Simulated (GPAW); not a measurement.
NaCoO2 (R-3m), treated twice.

```
Na Co O
1.0
     1.44068    0.83178    5.14666
    -1.44068    0.83178    5.14666
     0.00000   -1.66356    5.14666
Na Co O
1 1 2
Cartesian
  0.0000 0.0000 0.0000
  0.0000 0.0000 7.7200
  0.0000 0.0000 3.5603
  0.0000 0.0000 11.8796
```

The cell and positions are those that the Materials Project relaxed with its own functionals (PBE, PBE+U or r2SCAN), kept fixed.

The first (GPAW, one-shot HSE06 on LDA, PAW, 4×4×4 mesh, static) moved the gap on the mesh from 0.81 eV to 3.74 eV.

Question: What gap does the second give (GPAW, G0W0 on LDA, extrapolated in the cutoff, PAW, 4×4×4 mesh, screening to 130 eV, Godby-Needs plasmon pole)?

1.61 eV, that is −2.13 eV from the first. The hybrid holds a fixed share of exchange, while G0W0 computes the screening of this system.

These stock PAW sets were not made for GW.

In the G0W0, extrapolated in the cutoff run levels were corrected at 2 k points alone, so a gap called «on the mesh» is the least over those, and an edge elsewhere would be missed.

Wall times in the study that this comes from, which may hold more runs than are used here (GPAW, NaCoO2, 4 atoms, cutoff 600 eV), all on 4 MPI ranks of Arm Neoverse V2, shared host:

| run | level | k-mesh | bands | screening cutoff | frequencies | wall time |
| --- | --- | --- | --- | --- | --- | --- |
| SCF | LDA | 10×10×10 | – | – | – | 27 s |
| states at fixed density | LDA | 4×4×4 | 134 | – | – | 14 s |
| hybrid levels | HSE06 on LDA | 4×4×4 | – | – | – | 3.4 s |
| G0W0 | LDA | 4×4×4 | – | 130 eV | plasmon pole | 1.8 min |

Each time is that of one step. Some steps read the files of earlier runs, which need not all be listed here.

[Paths, hosts, dates, memory and timing lines, banners, echoed tables and standing remarks are left out of the program output.]

[Logs are printed without paths, hosts, clocks, repeated set-up lines and the standing remarks that a program may print on its own settings, such as how far it seeks lower states.]

[Runs of the session that timed out or met a known fault of the program may be left out.]

[Hosts, paths, dates, database ids (printed as entryN), source tags and the programs' standing remarks are cut or masked in the printed files.]
